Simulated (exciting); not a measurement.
Two BSE runs for the S K edge of SnS (Herzenbergite), space group Cmcm. Run A: exciting, all-electron LAPW+lo, LDA, exchange and screened direct term (singlet BSE), 3×3×3 shifted k points, 34 conduction bands, |G+q| up to 3 bohr⁻¹, full RPA screening with nempty = 64, Lorentzian half width 0.45 eV. Run B differs in one setting: k mesh, kernel cutoff, basis, band set, screening or width.

Energy from the Kohn–Sham onset, core level to the lowest empty state found on the meshes used; one zero for both, scaled to A's maximum:

```tsv
E (eV)	A	B
-5.0	0.01	0.04
-4.5	0.02	0.05
-4.0	0.02	0.05
-3.5	0.02	0.06
-3.0	0.03	0.07
-2.5	0.03	0.09
-2.0	0.04	0.11
-1.5	0.06	0.15
-1.0	0.09	0.20
-0.5	0.15	0.27
0.0	0.31	0.37
0.5	0.66	0.49
1.0	0.91	0.58
1.5	0.99	0.63
2.0	0.90	0.63
2.5	0.74	0.59
3.0	0.60	0.53
3.5	0.59	0.48
4.0	0.44	0.42
4.5	0.31	0.37
5.0	0.29	0.33
5.5	0.32	0.30
6.0	0.25	0.27
6.5	0.22	0.25
7.0	0.21	0.23
7.5	0.16	0.22
8.0	0.16	0.21
8.5	0.18	0.21
9.0	0.23	0.22
9.5	0.22	0.23
10.0	0.25	0.23
10.5	0.27	0.23
11.0	0.24	0.23
11.5	0.20	0.23
12.0	0.23	0.23
12.5	0.24	0.23
13.0	0.23	0.23
13.5	0.24	0.23
14.0	0.22	0.23
14.5	0.25	0.24
15.0	0.26	0.24
15.5	0.27	0.24
16.0	0.28	0.25
16.5	0.28	0.25
```

The database entry behind the starting cell lists a temperature of 905 K, so it need not match the best structure at ambient conditions.

Q: Which is the likeliest?

The half width (eV) from 0.45 to 1.35. The spectrum differs from run A by 27 % r.m.s. The highest maximum lies at 1.7 eV (0.63), against 1.6 eV (1.00). Only the width of each line changes; the area stays. A table step wider than the lines misses their tops. Other settings could leave a like mark; this is the change that was made.

Wall times in the study that this comes from, which may hold more runs than are used here (exciting, LDA, LAPW, SnS, 4 atoms), on shared hosts:

| run | k-mesh | empty bands | hardware | runs | wall time |
| --- | --- | --- | --- | --- | --- |
| SCF | 4×4×3 | – | 2 MPI ranks of Arm Neoverse N1 | 2 | 58 s to 2 min each |
| core-level BSE | 3×3×3 | 34 | 2 MPI ranks of Arm Neoverse N1 | 1 | 28 min |
| core-level BSE, from stored matrix elements | 3×3×3 | 34 | 2 threads of Arm Neoverse N1 | 1 | 12 s |

Each time is that of one step. Some steps read the files of earlier runs, which need not all be listed here.

[Banner, clock and machine lines of the logs are left out without a mark of their own.]

[Logs are printed without paths, hosts, clocks, repeated set-up lines and the standing remarks that a program may print on its own settings, such as how far it seeks lower states.]

[Hosts, paths, dates, database ids (printed as entryN), source tags and the programs' standing remarks are cut or masked in the printed files.]
